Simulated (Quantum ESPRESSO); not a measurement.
## TePb (Fm-3m): modes at Γ and the response to a field

Aim: the zone-centre modes of TePb (Fm-3m).

Main program and level: Quantum ESPRESSO 7.5; DFT PBE, scalar-relativistic, plane waves, PseudoDojo norm-conserving pseudopotentials.

The experiments to compare with:

For PbTe, rocksalt (melt-grown single-crystal fragment, about 42 um across, 125 K), “Correlated local dipoles in PbTe” (2017, arxiv:1709.02863) gives, by single-crystal x-ray diffraction: lattice constant a (cubic lattice constant a at 125 K) 6.4397 ± 0.0001 Å.

“Lattice Properties of PbX (X = S, Se, Te): Experimental Studies and ab initio Calculations Including Spin-Orbit Effects” (2008, arxiv:0808.3152) quotes from earlier work for PbTe, rock salt (bulk crystal, 5 K): infrared mode (TO at Gamma) 18 cm⁻¹ [soft, strongly anharmonic mode near a ferroelectric instability].

**1. The starting structure**

The structure is cubic, space group Fm-3m (No. 225). Conventional cell: a = 6.462 Å, b = 6.462 Å, c = 6.462 Å, α = 90.00°, β = 90.00°, γ = 90.00°. Te has 6 Pb at 3.23 Å nearest. Nearest to Pb lie 6 Te at 3.23 Å. Farther neighbours and most contacts between anions are not listed.

**2. A first look**

A cheap run with smearing and empty bands tells whether the crystal has a gap, which decides between fixed occupations and smearing later on.

The input, probe.in:

```
&control
   calculation = 'scf'
   prefix = 'x'
   outdir = './tmp'
   pseudo_dir = './pseudo'
   tprnfor = .true.
   tstress = .true.
   verbosity = 'high'
/
&system
   ibrav = 2
   celldm(1) = 12.21141022
   nat = 2
   ntyp = 2
   ecutwfc = 90.0
   occupations = 'smearing'
   smearing = 'gaussian'
   degauss = 0.01
/
&electrons
   conv_thr = 1.0d-07
   mixing_beta = 0.7
   electron_maxstep = 100
/
ATOMIC_SPECIES
 Te    127.6000  Te.upf
 Pb    207.2000  Pb.upf
ATOMIC_POSITIONS crystal
 Te     0.500000000   0.500000000   0.500000000
 Pb     0.000000000   0.000000000   0.000000000
K_POINTS automatic
 6 6 6 0 0 0
```

Launch:

```console
$ OMP_NUM_THREADS=1 mpirun -n 4 pw.x -nk 4 -in probe.in > probe.out
```

Output:

```text
[banners, grids, parts of the stress and lines that vanish by symmetry left out]
Program PWSCF v.7.5
     bravais-lattice index     =            2
     lattice parameter (alat)  =      12.2114  a.u.
[...]
kinetic-energy cutoff     =      90.0000  Ry
     charge density cutoff     =     360.0000  Ry
     scf convergence threshold =      1.0E-07
[...]
Exchange-correlation= PBE
                           (   1   4   3   4   0   0   0)
[...]
48 Sym. Ops., with inversion, found
[...]
(     0          1          0      )
                  (     0          0          1      )
[...]
(  0.0000000  1.0000000  0.0000000 )
                  (  0.0000000  0.0000000  1.0000000 )
[...]
(     1          0         -1      )
                  (     0          0         -1      )
[...]
(  0.0000000 -1.0000000  0.0000000 )
[...]
(     0          1         -1      )
                  (     0          1          0      )
[...]
( -1.0000000  0.0000000  0.0000000 )
                  (  0.0000000  1.0000000  0.0000000 )
[...]
number of k points=    16  Gaussian smearing, width (Ry)=  0.0100
[...]
End of self-consistent calculation
[...]
the Fermi energy is     9.4026 ev
!    total energy              =    -350.54139211 Ry
[...]
convergence has been achieved in   7 iterations
[...]
atom    1 type  1   force =     0.00000000    0.00000000    0.00000000
     atom    2 type  2   force =     0.00000000    0.00000000    0.00000000
[...]
Total force =     0.000000     Total SCF correction =     0.000000
[...]
total   stress  (Ry/bohr**3)                   (kbar)     P=       21.56
[...]
XML data file, charge density, pseudopotentials, collected wavefunctions

   JOB DONE.
```

It took 8.7 s on 4 MPI ranks of Arm Neoverse V2, shared host; 34 s of CPU time.

Read from the output:

| Item | Value |
| --- | --- |
| volume per atom | 33.73 Å³ |
| pressure | 2.156 GPa |
| gap on the k-mesh | 0.7358 eV |

A gap of 0.74 eV opens on this mesh, so the crystal is taken as an insulator; the start stands at 2.2 GPa.

**3. Relaxation**

The relaxation runs at a cutoff a fifth above that of the response, since stress converges more slowly with the basis than frequencies do. Forces and stress are brought to rest with tight thresholds.

The input, relax.in:

```
&control
   calculation = 'vc-relax'
   prefix = 'x'
   outdir = './tmp'
   pseudo_dir = './pseudo'
   tprnfor = .true.
   tstress = .true.
   forc_conv_thr = 2.0d-05
   etot_conv_thr = 1.0d-07
   nstep = 40
/
&system
   ibrav = 2
   celldm(1) = 12.21141022
   nat = 2
   ntyp = 2
   ecutwfc = 108
   occupations = 'fixed'
   nbnd = 17
/
&electrons
   conv_thr = 1.0d-11
   mixing_beta = 0.7
   electron_maxstep = 100
/
&ions
/
&cell
   press_conv_thr = 0.2
/
ATOMIC_SPECIES
 Te    127.6000  Te.upf
 Pb    207.2000  Pb.upf
ATOMIC_POSITIONS crystal
 Te     0.500000000   0.500000000   0.500000000
 Pb     0.000000000   0.000000000   0.000000000
K_POINTS automatic
 8 8 8 0 0 0
```

Launch:

```console
$ OMP_NUM_THREADS=1 mpirun -n 4 pw.x -nk 4 -in relax.in > relax.out
```

Output:

```text
[banners, grids, parts of the stress and lines that vanish by symmetry left out]
[banner, memory and clock lines left out]
Program PWSCF v.7.5

[...]
kinetic-energy cutoff     =     108.0000  Ry
     charge density cutoff     =     432.0000  Ry
     scf convergence threshold =      1.0E-11
[...]
energy convergence thresh.=      1.0E-07
     force convergence thresh. =      2.0E-05
     press convergence thresh. =      2.0E-01
     Exchange-correlation= PBE
                           (   1   4   3   4   0   0   0)
[...]
48 Sym. Ops., with inversion, found
[...]
number of k points=    29
[...]
End of self-consistent calculation
[...]
highest occupied, lowest unoccupied level (ev):     9.0350    9.7712
!    total energy              =    -350.54141016 Ry
[...]
convergence has been achieved in  11 iterations
[...]
atom    1 type  1   force =     0.00000000    0.00000000    0.00000000
     atom    2 type  2   force =     0.00000000    0.00000000    0.00000000
     Total force =     0.000000     Total SCF correction =     0.000000
[...]
total   stress  (Ry/bohr**3)                   (kbar)     P=       21.38
[...]
number of bfgs steps    =   0
[...]
CELL_PARAMETERS (alat= 12.21141022)
[...]
ATOMIC_POSITIONS (crystal)
Te               0.5000000000        0.5000000000        0.5000000000
Pb               0.0000000000        0.0000000000        0.0000000000
[...]
New effective cutoffs (rho, wfc):  427.63  107.21
[...]
End of self-consistent calculation
[...]
highest occupied, lowest unoccupied level (ev):     8.8557    9.6146
!    total energy              =    -350.54204664 Ry
[...]
convergence has been achieved in   8 iterations
[...]
atom    1 type  1   force =     0.00000000    0.00000000   -0.00000000
     atom    2 type  2   force =    -0.00000000    0.00000000    0.00000000
     Total force =     0.000000     Total SCF correction =     0.000000
[...]
total   stress  (Ry/bohr**3)                   (kbar)     P=       16.26
[...]
number of bfgs steps    =   1
[...]
CELL_PARAMETERS (alat= 12.21141022)
[...]
ATOMIC_POSITIONS (crystal)
Te               0.5000000000        0.5000000000        0.5000000000
Pb              -0.0000000000        0.0000000000        0.0000000000
[...]
New effective cutoffs (rho, wfc):  424.24  106.37
[...]
End of self-consistent calculation
[...]
highest occupied, lowest unoccupied level (ev):     8.6620    9.4449
!    total energy              =    -350.54255556 Ry
[...]
convergence has been achieved in  10 iterations
[...]
atom    1 type  1   force =     0.00000000    0.00000000   -0.00000000
     atom    2 type  2   force =    -0.00000000    0.00000000   -0.00000000
     Total force =     0.000000     Total SCF correction =     0.000000
[...]
total   stress  (Ry/bohr**3)                   (kbar)     P=       10.92
[...]
number of bfgs steps    =   2
[...]
CELL_PARAMETERS (alat= 12.21141022)
[...]
ATOMIC_POSITIONS (crystal)
[...]
New effective cutoffs (rho, wfc):  419.24  105.11
[...]
End of self-consistent calculation
[...]
highest occupied, lowest unoccupied level (ev):     8.3784    9.1952
!    total energy              =    -350.54296067 Ry
[...]
Total force =     0.000000     Total SCF correction =     0.000000
[...]
total   stress  (Ry/bohr**3)                   (kbar)     P=        3.45
[...]
number of bfgs steps    =   3
[...]
CELL_PARAMETERS (alat= 12.21141022)
[...]
ATOMIC_POSITIONS (crystal)
[...]
New effective cutoffs (rho, wfc):  416.91  104.53
[...]
End of self-consistent calculation
[...]
highest occupied, lowest unoccupied level (ev):     8.2476    9.0796
!    total energy              =    -350.54300905 Ry
[...]
convergence has been achieved in  10 iterations
[...]
atom    1 type  1   force =    -0.00000000   -0.00000000    0.00000000
     atom    2 type  2   force =    -0.00000000    0.00000000    0.00000000
     Total force =     0.000000     Total SCF correction =     0.000000
[...]
total   stress  (Ry/bohr**3)                   (kbar)     P=        0.16
[...]
number of bfgs steps    =   4
[...]
CELL_PARAMETERS (alat= 12.21141022)
[...]
ATOMIC_POSITIONS (crystal)
[...]
New effective cutoffs (rho, wfc):  416.80  104.50
[...]
End of self-consistent calculation
[...]
highest occupied, lowest unoccupied level (ev):     8.2414    9.0742
!    total energy              =    -350.54300915 Ry
[...]
convergence has been achieved in   6 iterations
[...]
atom    1 type  1   force =     0.00000000    0.00000000    0.00000000
     atom    2 type  2   force =    -0.00000000   -0.00000000   -0.00000000
     Total force =     0.000000     Total SCF correction =     0.000000
[...]
total   stress  (Ry/bohr**3)                   (kbar)     P=        0.00
[...]
number of bfgs steps    =   5
[...]
small trust_radius: resetting bfgs history
[...]
CELL_PARAMETERS (alat= 12.21141022)
[...]
ATOMIC_POSITIONS (crystal)
[...]
New effective cutoffs (rho, wfc):  416.80  104.50
[...]
End of self-consistent calculation
[...]
highest occupied, lowest unoccupied level (ev):     8.2414    9.0742
!    total energy              =    -350.54300915 Ry
[...]
convergence has been achieved in   2 iterations
[...]
atom    1 type  1   force =     0.00000000    0.00000000   -0.00000000
     atom    2 type  2   force =    -0.00000000    0.00000000    0.00000000
     Total force =     0.000000     Total SCF correction =     0.000000
[...]
total   stress  (Ry/bohr**3)                   (kbar)     P=        0.00
[...]
bfgs converged in   7 scf cycles and   6 bfgs steps
[...]
End of BFGS Geometry Optimization
     Final enthalpy           =    -350.5430091506 Ry
     File ./tmp/x.bfgs deleted, as requested
[...]
CELL_PARAMETERS (alat= 12.21141022)
[...]
ATOMIC_POSITIONS (crystal)
Te               0.5000000000        0.5000000000        0.5000000000
Pb              -0.0000000000       -0.0000000000        0.0000000000
[...]
Final scf calculation at the relaxed structure.
[...]
kinetic-energy cutoff     =     108.0000  Ry
     charge density cutoff     =     432.0000  Ry
     scf convergence threshold =      1.0E-13
[...]
press convergence thresh. =      2.0E-01
     Exchange-correlation= PBE
                           (   1   4   3   4   0   0   0)
[...]
48 Sym. Ops., with inversion, found
[...]
number of k points=    29
[...]
End of self-consistent calculation
[...]
highest occupied, lowest unoccupied level (ev):     8.2414    9.0742
!    total energy              =    -350.54302984 Ry
[...]
convergence has been achieved in  14 iterations
[...]
atom    1 type  1   force =    -0.00000000   -0.00000000   -0.00000000
     atom    2 type  2   force =     0.00000000    0.00000000    0.00000000
     Total force =     0.000000     Total SCF correction =     0.000000
[...]
total   stress  (Ry/bohr**3)                   (kbar)     P=        0.01
[...]
XML data file, charge density, pseudopotentials, collected wavefunctions
```

It took 2.2 min on 4 MPI ranks.

The steps of the relaxation:

| step | energy less that of the first step (eV) | largest force (eV/Å) | pressure (GPa) | volume (Å³) |
| --- | --- | --- | --- | --- |
| 1 | 0.0000 | 0.0000 | 2.14 | 67.46 |
| 2 | -0.0087 | 0.0000 | 1.63 | 68.20 |
| 3 | -0.0156 | 0.0000 | 1.09 | 69.02 |
| 4 | -0.0211 | 0.0000 | 0.35 | 70.25 |
| 5 | -0.0218 | 0.0000 | 0.02 | 70.84 |
| 6 | -0.0218 | 0.0000 | 0.00 | 70.87 |
| 7 | -0.0218 | 0.0000 | 0.00 | 70.87 |
| 8 | -0.0220 | 0.0000 | 0.00 | 70.87 |

| conventional cell, symmetrised | before | after | change |
| --- | --- | --- | --- |
| a (Å) | 6.462 | 6.569 | +1.7 % |
| b (Å) | 6.462 | 6.569 | +1.7 % |
| c (Å) | 6.462 | 6.569 | +1.7 % |
| volume (Å³/atom) | 33.73 | 35.44 | +5.1 % |

Final coordinates:

```xyz
2
Lattice="-3.2846 0.0000 3.2846 0.0000 3.2846 3.2846 -3.2846 3.2846 0.0000" Properties=species:S:1:pos:R:3 pbc="T T T"
Te   -3.2846    3.2846    3.2846
Pb    0.0000    0.0000    0.0000
```

The last row of the table of steps is pw.x's closing run on a basis chosen anew for the final cell, so its energy can jump.

This step gave:

* volume per atom: 35.44 Å³
* pressure: 0.001 GPa
* gap on the k-mesh: 0.8328 eV

The volume changes by +5.1 % from the cell with which this run began.

**4. Ground state**

The response is built on this ground state, so it is converged far tighter than an energy would need. With a gap, occupations are fixed, which also allows the response to an electric field.

The input, scf.in:

```
&control
   calculation = 'scf'
   prefix = 'x'
   outdir = './tmp'
   pseudo_dir = './pseudo'
   tprnfor = .true.
   tstress = .true.
/
&system
   ibrav = 2
   celldm(1) = 12.41393919
   nat = 2
   ntyp = 2
   ecutwfc = 90.0
   occupations = 'fixed'
   nbnd = 17
/
&electrons
   conv_thr = 1.0d-12
   mixing_beta = 0.7
   electron_maxstep = 100
/
ATOMIC_SPECIES
 Te    127.6000  Te.upf
 Pb    207.2000  Pb.upf
ATOMIC_POSITIONS crystal
 Te     0.500000000   0.500000000   0.500000000
 Pb     0.000000000   0.000000000   0.000000000
K_POINTS automatic
 8 8 8 0 0 0
```

Launch:

```console
$ OMP_NUM_THREADS=1 mpirun -n 4 pw.x -nk 4 -in scf.in > scf.out
```

Output:

```text
[banners, grids, parts of the stress and lines that vanish by symmetry left out]
[banner, memory and clock lines left out]
Program PWSCF v.7.5

[...]
kinetic-energy cutoff     =      90.0000  Ry
     charge density cutoff     =     360.0000  Ry
     scf convergence threshold =      1.0E-12
[...]
Exchange-correlation= PBE
                           (   1   4   3   4   0   0   0)
[...]
48 Sym. Ops., with inversion, found
[...]
number of k points=    29
[...]
End of self-consistent calculation
[...]
highest occupied, lowest unoccupied level (ev):     8.2415    9.0742
!    total energy              =    -350.54294856 Ry
[...]
convergence has been achieved in  14 iterations
[...]
atom    1 type  1   force =     0.00000000    0.00000000    0.00000000
     atom    2 type  2   force =     0.00000000    0.00000000   -0.00000000
     Total force =     0.000000     Total SCF correction =     0.000000
[...]
total   stress  (Ry/bohr**3)                   (kbar)     P=        0.09
[...]
XML data file, charge density, pseudopotentials, collected wavefunctions
```

It took 26 s on 4 MPI ranks.

Numbers from this step:

```
pressure          : 0.009 GPa
gap on the k-mesh : 0.8327 eV
```

The cell stands at 0.009 GPa, close enough for phonons.

(Part 1 of 4 ends here.)

[Host names and launcher messages were left out of these logs when they were recorded.]

[Logs are printed without paths, hosts, clocks, repeated set-up lines and the standing remarks that a program may print on its own settings, such as how far it seeks lower states.]

[Hosts, paths, dates, database ids (printed as entryN), source tags and the programs' standing remarks are cut or masked in the printed files.]
